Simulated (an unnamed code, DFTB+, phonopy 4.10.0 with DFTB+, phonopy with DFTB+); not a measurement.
## CaZn (Pm-3m): a ladder of cost for phonons

Aim: how near do cheap force models come to DFT for the phonons of CaZn (Pm-3m)?

Method: DFT LDA, scalar-relativistic, plane waves, PAW (first level), in the unnamed code.

Most raw output is cut from this account.

### Step 1. The starting structure

Symmetry: Pm-3m, No. 221, cubic system. The conventional cell has a = 3.649 Å, b = 3.649 Å, c = 3.649 Å, α = 90.00°, β = 90.00°, γ = 90.00°. Nearest to Ca lie 8 Zn at 3.16 Å. Nearest to Zn lie 8 Ca at 3.16 Å. Farther neighbours are not listed.

### Step 2. A probe with smearing

A cheap run with smearing and empty bands tells whether the crystal has a gap, which sets the smearing width and the k meshes later on.

Input file input.yaml:

```yaml
crystal:
  lattice:
    - [3.64868372, 0.0, 0.0]
    - [0.0, 3.64868372, 0.0]
    - [0.0, 0.0, 3.64868372]
  atoms:
    - { symbol: Ca, position: [0.0, 0.0, 0.0] }
    - { symbol: Zn, position: [0.5, 0.5, 0.5] }
kpoints:
  mp_grid: { grid: [6, 6, 6] }
hamiltonian:
  xc: lda
scf:
  occupations: { method: gaussian, width: 0.1 }
output:
  forces: true
  stress: true
  eigenvalues: true
```

Launch:

```bash
$ dft run input.yaml --threads 2 --pin off --max-ram 5120MiB --backend cpu --events-out ev --progress --plain --runs-dir out
```

The job ended after 0.49 s (2 threads of Intel Xeon Platinum 8488C (Sapphire Rapids), shared host; peak memory 0.35 GiB; 0.82 s of CPU time).

Numbers from this step:

```
pressure          : -2.960 GPa
volume per atom   : 24.29 Å³
gap on the k-mesh : 0 eV
```

No gap opens on this mesh, so smearing is kept; the start stands at -3.0 GPa.

### Step 3. Relaxation

Harmonic phonons need atoms free of forces, and the cell at zero pressure is wanted, so the reference level first brings cell and atoms to rest.

input.yaml, the sections that differ from step 2:

```yaml
kpoints:
  mp_grid: { grid: [10, 10, 10] }
output:
  forces: true
  stress: true
  eigenvalues: true
  write_density: true
  write_potential: true
  elf: true
  volumetric_format: npy
relax:
  adjacent_minimum: "off"
  f_tol: 0.005
  max_steps: 80
  cell: { stress_tol: 0.05 }
# crystal, hamiltonian, scf: as in step 2
```

Elapsed: 5.2 s, on 2 threads; peak memory 0.42 GiB; 9.7 s of CPU time.

The steps of the relaxation:

| step | energy less that of the first step (eV) | largest force component (eV/Å) | pressure (GPa) | volume (Å³) |
| --- | --- | --- | --- | --- |
| 1 | 0.0000 | 0.0000 | -3.04 | 48.57 |
| 2 | -0.0392 | 0.0000 | -0.60 | 45.29 |
| 3 | -0.0405 | 0.0000 | 0.09 | 44.54 |
| 4 | -0.0405 | 0.0000 | 0.00 | 44.64 |
| 5* | -0.0403 | 0.0000 | -0.01 | 44.64 |

Relaxation steps marked * repeat the geometry before them on a plane-wave basis chosen anew for their cell, so energy and pressure can jump there.

Forces are held to the 48 operations that the run works with; a distortion that breaks them can't arise in this run.

| conventional cell, symmetrised | before | after | change |
| --- | --- | --- | --- |
| a (Å) | 3.649 | 3.547 | -2.8 % |
| b (Å) | 3.649 | 3.547 | -2.8 % |
| c (Å) | 3.649 | 3.547 | -2.8 % |
| volume (Å³/atom) | 24.29 | 22.32 | -8.1 % |

The relaxed structure:

```xyz
2
Lattice="3.5473 0.0000 0.0000 0.0000 3.5473 0.0000 0.0000 0.0000 3.5473" Properties=species:S:1:pos:R:3 pbc="T T T"
Ca    0.0000    0.0000    0.0000
Zn    1.7737    1.7737    1.7737
```

Numbers from this step:

* pressure: -0.006453 GPa
* volume per atom: 22.32 Å³

### Step 4. Relaxation

The search is taken up again from its last cell.

input.yaml, the sections that differ from step 3:

```yaml
crystal:
  lattice:
    - [3.5473020391, 0.0, 0.0]
    - [0.0, 3.5473020391, 0.0]
    - [0.0, 0.0, 3.5473020391]
  atoms:
    - { symbol: Ca, position: [0.0, 0.0, 0.0] }
    - { symbol: Zn, position: [0.5, 0.5, 0.5] }
output:
  forces: true
  stress: true
  eigenvalues: true
# kpoints, hamiltonian, scf, relax: as in step 3
```

Wall time 1.8 s (2 threads); peak memory 0.41 GiB; 3.3 s of CPU time.

Little changed from the start: no atom moved by 0.005 Å and no cell edge by 0.1 %.

### Step 5. Tight relaxation

Linear response wants forces and stress near zero, so the relaxation is tightened. Mesh or smearing change with it, which can move the cell a little.

input.yaml, the sections that differ from step 4:

```yaml
kpoints:
  mp_grid: { grid: [12, 12, 12] }
scf:
  occupations: { method: methfessel_paxton, width: 0.15 }
relax:
  adjacent_minimum: "off"
  f_tol: 0.001
  max_steps: 60
  cell: { stress_tol: 0.01 }
# crystal, hamiltonian, output: as in step 4
```

Run time: 4.6 s. Hardware: 2 threads; peak memory 0.42 GiB; 8.7 s of CPU time.

Relaxation path:

| step | energy less that of the first step (eV) | largest force component (eV/Å) | pressure (GPa) | volume (Å³) |
| --- | --- | --- | --- | --- |
| 1 | 0.0000 | 0.0000 | -0.16 | 44.64 |
| 2 | -0.0001 | 0.0000 | -0.01 | 44.48 |
| 3 | -0.0001 | 0.0000 | 0.00 | 44.47 |
| 4* | -0.0001 | 0.0000 | 0.00 | 44.47 |

Relaxation steps marked * repeat the geometry before them on a plane-wave basis chosen anew for their cell, so energy and pressure can jump there.

The run keeps the 48 symmetry operations that it works with, so distortions that break them were not tested.

| conventional cell, symmetrised | before | after | change |
| --- | --- | --- | --- |
| a (Å) | 3.547 | 3.543 | -0.1 % |
| b (Å) | 3.547 | 3.543 | -0.1 % |
| c (Å) | 3.547 | 3.543 | -0.1 % |
| volume (Å³/atom) | 22.32 | 22.23 | -0.4 % |

Final coordinates:

```xyz
2
Lattice="3.5429 0.0000 0.0000 0.0000 3.5429 0.0000 0.0000 0.0000 3.5429" Properties=species:S:1:pos:R:3 pbc="T T T"
Ca    0.0000    0.0000    0.0000
Zn    1.7714    1.7714    1.7714
```

Worked out from the results:

```yaml
pressure: -5.47e-5 GPa
volume_per_atom: 22.23 Å³
```

The pressure is down to 5.5e-5 GPa, small enough for phonons.

### Step 6. Linear response in the unnamed code

Linear response needs no supercell and no finite shift, so it serves as the reference.

Input file input.yaml:

```yaml
crystal:
  lattice:
    - [3.5428573953, 0.0, 0.0]
    - [0.0, 3.5428573953, 0.0]
    - [0.0, 0.0, 3.5428573953]
  atoms:
    - { symbol: Ca, position: [0.0, 0.0, 0.0] }
    - { symbol: Zn, position: [0.5, 0.5, 0.5] }
kpoints:
  mp_grid: { grid: [12, 12, 12] }
hamiltonian:
  xc: lda
scf:
  occupations: { method: methfessel_paxton, width: 0.15 }
output:
  eigenvalues: true
phonons:
  method: dfpt
  qmesh: [3, 3, 3]
  temperatures: { t_max: 1000, t_step: 50 }
  qpath:
    path:
      - [[0.0, 0.0, 0.0], [0.0, 0.5, 0.0], [0.5, 0.5, 0.0], [0.0, 0.0, 0.0], [0.5, 0.5, 0.5], [0.0, 0.5, 0.0]]
      - [[0.5, 0.5, 0.5], [0.5, 0.5, 0.0]]
    npoints: 12
```

The job ended after 2.3 min (2 threads; peak memory 1.8 GiB).

Worked out from the results:

- sum-rule residual before enforcement: 1.04e-4 eV/Å²
- lowest frequency on the path: 0 cm⁻¹
- share of modes beyond 3i cm⁻¹ on the dense interpolated mesh: 0
- mean frequency: 125.8 cm⁻¹
- Debye temperature (second moment): 252 K
- logarithmic mean frequency: 113.8 cm⁻¹
- highest optical zone-centre mode (no LO-TO term): 174.1 cm⁻¹
- lowest optical zone-centre mode: 174.1 cm⁻¹
- lowest mode on the q mesh (acoustic ones at the zone centre apart): 44.11 cm⁻¹
- zero-point energy per atom: 23.39 meV
- heat capacity at 300 K: 24.09 J/(mol atoms K)
- vibrational entropy at 300 K: 40.47 J/(mol atoms K)

Frequencies (cm⁻¹) at each irreducible wavevector; negative means imaginary. Frequencies by wavevector:

| q (fractions) | star | mode 1 | mode 2 | mode 3 | mode 4 | mode 5 | mode 6 |
| --- | --- | --- | --- | --- | --- | --- | --- |
| 0 0 0 | 1 | 0 | 0 | 0 | 174.1 | 174.1 | 174.1 |
| 0 0 0.3333 | 6 | 86.86 | 87.46 | 87.46 | 154.3 | 154.3 | 181.7 |
| 0 0.3333 0.3333 | 12 | 44.11 | 81.74 | 104.9 | 136.6 | 184.9 | 186.3 |
| 0.3333 0.3333 0.3333 | 8 | 77.69 | 82.73 | 82.73 | 179.3 | 188.9 | 188.9 |

No LO-TO term; unit eigenvectors of the mass-weighted matrix. The modes at Γ (shares of kinetic energy by element, %):

| mode | frequency (cm⁻¹) | symmetry | Ca % | Zn % |
| --- | --- | --- | --- | --- |
| 1 | 0.0 | T1u | 38 | 62 |
| 2 | 0.0 | T1u | 38 | 62 |
| 3 | 0.0 | T1u | 38 | 62 |
| 4 | 174.1 | T1u | 62 | 38 |
| 5 | 174.1 | T1u | 62 | 38 |
| 6 | 174.1 | T1u | 62 | 38 |

Displacements in mode 5 (174.1 cm⁻¹), the largest set to 1:
```
Ca1  0.00  0.03  1.00
Zn2  0.00 -0.02 -0.61
```

The lowest mode on the 3×3×3 mesh, acoustic ones at Γ apart, lies at 44 cm⁻¹.

### Step 7. Forces on displaced supercells, DFTB+ GFN1-xTB

Moving one atom of a 3×3×3 supercell by 0.03 Å and reading all forces gives a row of force constants; symmetry keeps the number of cells small. Extended tight binding keeps a minimal basis and fitted matrix elements, to save cost against DFT; its parameters were fitted to molecules.

This step: GFN1-xTB tight binding, periodic (DFTB+ 25.1).

Input file forces.py:

```python
import os
import numpy as np
from ase.io import read, write
from ase.units import Rydberg
from ase.calculators.dftb import Dftb
from glob import glob

def calculator(label):
    return Dftb(label=label, directory=label, kpts={'size': (4, 4, 4), 'gamma': True}, Hamiltonian_='xTB', Hamiltonian_Method='GFN1-xTB', Hamiltonian_SCCTolerance=1e-8, Hamiltonian_MaxSCCIterations=200, Hamiltonian_Filling='Fermi { Temperature [K] = 1160 }', Hamiltonian_Mixer='Broyden { MixingParameter = 0.1 }')

forces = []
for name in sorted(glob('POSCAR-*')):
    atoms = read(name, format='vasp')
    atoms.calc = calculator(name.replace('POSCAR', 'disp'))
    forces.append(atoms.get_forces())
    print(name, 'energy', round(atoms.get_potential_energy(), 6), 'eV  largest force', round(float(abs(forces[-1]).max()), 5), 'eV/A', flush=True)
np.save('forces.npy', np.array(forces))
```

Input file POSCAR:

```
Ca Zn
 1.0000000000000000
     3.5428573953398570    0.0000000000000000    0.0000000000000000
     0.0000000000000000    3.5428573953398570    0.0000000000000000
    -0.0000000000000000    0.0000000000000000    3.5428573953398570
 Ca  Zn 
   1   1
Direct
 -0.0000000000000000  0.0000000000000000  0.0000000000000000
  0.5000000000000000  0.5000000000000000  0.5000000000000000
```

Input file displace.py:

```python
import phonopy
from phonopy.interface.calculator import read_crystal_structure, write_supercells_with_displacements
cell, info = read_crystal_structure('POSCAR', interface_mode='vasp')
ph = phonopy.Phonopy(cell, supercell_matrix=[3, 3, 3], primitive_matrix='P')
ph.generate_displacements(distance=0.03)
write_supercells_with_displacements('vasp', ph.supercell, ph.supercells_with_displacements)
ph.save('phonopy_disp.yaml')
print(len(ph.supercells_with_displacements), 'displaced supercells of', len(ph.supercell), 'atoms')
```

Launch:

```bash
$ python displace.py
$ OMP_NUM_THREADS=2 python forces.py
```

The run ended with an error: “ase.calculators.calculator.CalculationFailed”.

The program stopped before it gave forces, so this level gives no phonons.

### Step 8. The level's own cell, DFTB+ GFN1-xTB

A level has its own equilibrium cell, which is sought here; levels that aren't relaxed below take the first one's cell. 

Input file relax.py:

```python
import os
import numpy as np
from ase.io import read, write
from ase.units import Rydberg
from ase.calculators.dftb import Dftb
from ase.constraints import FixSymmetry
from ase.optimize import BFGS
from ase.filters import FrechetCellFilter

def calculator(label):
    return Dftb(label=label, directory=label, kpts={'size': (12, 12, 12), 'gamma': True}, Hamiltonian_='xTB', Hamiltonian_Method='GFN1-xTB', Hamiltonian_SCCTolerance=1e-8, Hamiltonian_MaxSCCIterations=200, Hamiltonian_Filling='Fermi { Temperature [K] = 1160 }', Hamiltonian_Mixer='Broyden { MixingParameter = 0.1 }')

atoms = read('POSCAR')
atoms.set_constraint(FixSymmetry(atoms))
atoms.calc = calculator('relax')
opt = BFGS(FrechetCellFilter(atoms), trajectory='relax.traj')
if not opt.run(fmax=0.002, steps=60):
    raise RuntimeError('relaxation not converged')
print('cell', atoms.cell.cellpar().round(4), 'volume per atom', round(atoms.get_volume() / len(atoms), 4))
atoms.set_constraint()
if not os.environ.get('OMPI_COMM_WORLD_RANK', '0').strip('0'):
    write('POSCAR_relaxed', atoms, format='vasp', direct=True, parallel=False)
```

POSCAR is that of step 7.

Launch:

```bash
$ OMP_NUM_THREADS=2 python relax.py
```

The run stopped without converging: “ase.calculators.calculator.CalculationFailed”.

The self-consistent cycle didn't settle within its iterations, so this level gives no phonons.

### Step 9. Forces on displaced supercells, DFTB+ GFN2-xTB

Extended tight binding keeps a minimal basis and fitted matrix elements, to save cost against DFT; its parameters were fitted to molecules.

This step: GFN2-xTB tight binding, periodic (DFTB+ 25.1).

forces.py: that of step 7 with these lines changed.

```diff
@@ -8,3 +8,3 @@
 def calculator(label):
-    return Dftb(label=label, directory=label, kpts={'size': (4, 4, 4), 'gamma': True}, Hamiltonian_='xTB', Hamiltonian_Method='GFN1-xTB', Hamiltonian_SCCTolerance=1e-8, Hamiltonian_MaxSCCIterations=200, Hamiltonian_Filling='Fermi { Temperature [K] = 1160 }', Hamiltonian_Mixer='Broyden { MixingParameter = 0.1 }')
+    return Dftb(label=label, directory=label, kpts={'size': (4, 4, 4), 'gamma': True}, Hamiltonian_='xTB', Hamiltonian_Method='GFN2-xTB', Hamiltonian_SCCTolerance=1e-8, Hamiltonian_MaxSCCIterations=200, Hamiltonian_Filling='Fermi { Temperature [K] = 1160 }', Hamiltonian_Mixer='Broyden { MixingParameter = 0.1 }')
```

POSCAR is that of step 8.

displace.py is that of step 7.

Launch:

```bash
$ python displace.py
$ OMP_NUM_THREADS=2 python forces.py
```

The largest force components lie between 0.10 and 0.13 eV/Å.

### Step 10. From forces to phonons, DFTB+ GFN2-xTB

Forces over shifts give the constants, symmetry fills in the rest, and the drift of the forces is removed so that the acoustic modes vanish at Γ. Only wavevectors that fit the supercell are exact.

Input file phonons.py:

```python
import numpy as np
import phonopy

ph = phonopy.load('phonopy_disp.yaml', produce_fc=False, is_nac=False)
f = np.load('forces.npy')
ph.forces = f - f.mean(axis=1, keepdims=True)
ph.produce_force_constants()
ph.symmetrize_force_constants()
ph.run_mesh([3, 3, 3], is_gamma_center=True)
m = ph.get_mesh_dict()
for q, w, x in zip(m['qpoints'], m['weights'], m['frequencies']):
    print('q', np.round(q, 4), 'weight', w, 'THz', np.round(x, 3))
ph.run_mesh([15, 15, 15], is_gamma_center=True)
ph.run_thermal_properties(temperatures=[100, 300], cutoff_frequency=0.05)
for t, F, S, C in zip(*ph.thermal_properties.thermal_properties):
    print(f'T {t:.0f} K  F {F:.3f} kJ/mol  S {S:.3f} J/K/mol  Cv {C:.3f} J/K/mol')
```

Launch:

```bash
$ python phonons.py
```

Worked out from the results:

- mean frequency: 138.6 cm⁻¹
- Debye temperature (second moment): 276 K
- logarithmic mean frequency: 126.6 cm⁻¹
- highest optical zone-centre mode (no LO-TO term): 195.0 cm⁻¹
- lowest optical zone-centre mode: 195.0 cm⁻¹
- lowest mode on the q mesh (acoustic ones at the zone centre apart): 49.8 cm⁻¹
- zero-point energy per atom: 25.79 meV
- heat capacity at 300 K: 23.93 J/(mol atoms K)
- vibrational entropy at 300 K: 37.91 J/(mol atoms K)

No LO-TO term; unit eigenvectors of the mass-weighted matrix. The modes at Γ (shares of kinetic energy by element, %):

| mode | frequency (cm⁻¹) | symmetry | Ca % | Zn % |
| --- | --- | --- | --- | --- |
| 1 | 0.0 | T1u | 38 | 62 |
| 2 | 0.0 | T1u | 38 | 62 |
| 3 | 0.0 | T1u | 38 | 62 |
| 4 | 195.0 | T1u | 62 | 38 |
| 5 | 195.0 | T1u | 62 | 38 |
| 6 | 195.0 | T1u | 62 | 38 |

Frequencies (cm⁻¹) at each irreducible wavevector; negative means imaginary. Frequencies by wavevector:

| q (fractions) | star | mode 1 | mode 2 | mode 3 | mode 4 | mode 5 | mode 6 |
| --- | --- | --- | --- | --- | --- | --- | --- |
| 0 0 0 | 1 | 0 | 0 | 0 | 195 | 195 | 195 |
| 0.3333 0 0 | 6 | 91.96 | 91.96 | 120.3 | 169.9 | 169.9 | 190.6 |
| 0.3333 0.3333 0 | 12 | 49.8 | 95.13 | 112.2 | 153.5 | 194.4 | 214.1 |
| 0.3333 0.3333 0.3333 | 8 | 85.39 | 95.14 | 95.14 | 194.9 | 194.9 | 202.4 |

(Part 1 of 2 ends here.)

[Host names and launcher messages were left out of these logs when they were recorded.]

[Logs are printed without paths, hosts, clocks, repeated set-up lines and the standing remarks that a program may print on its own settings, such as how far it seeks lower states.]

[Hosts, paths, dates, database ids (printed as entryN), source tags and the programs' standing remarks are cut or masked in the printed files.]
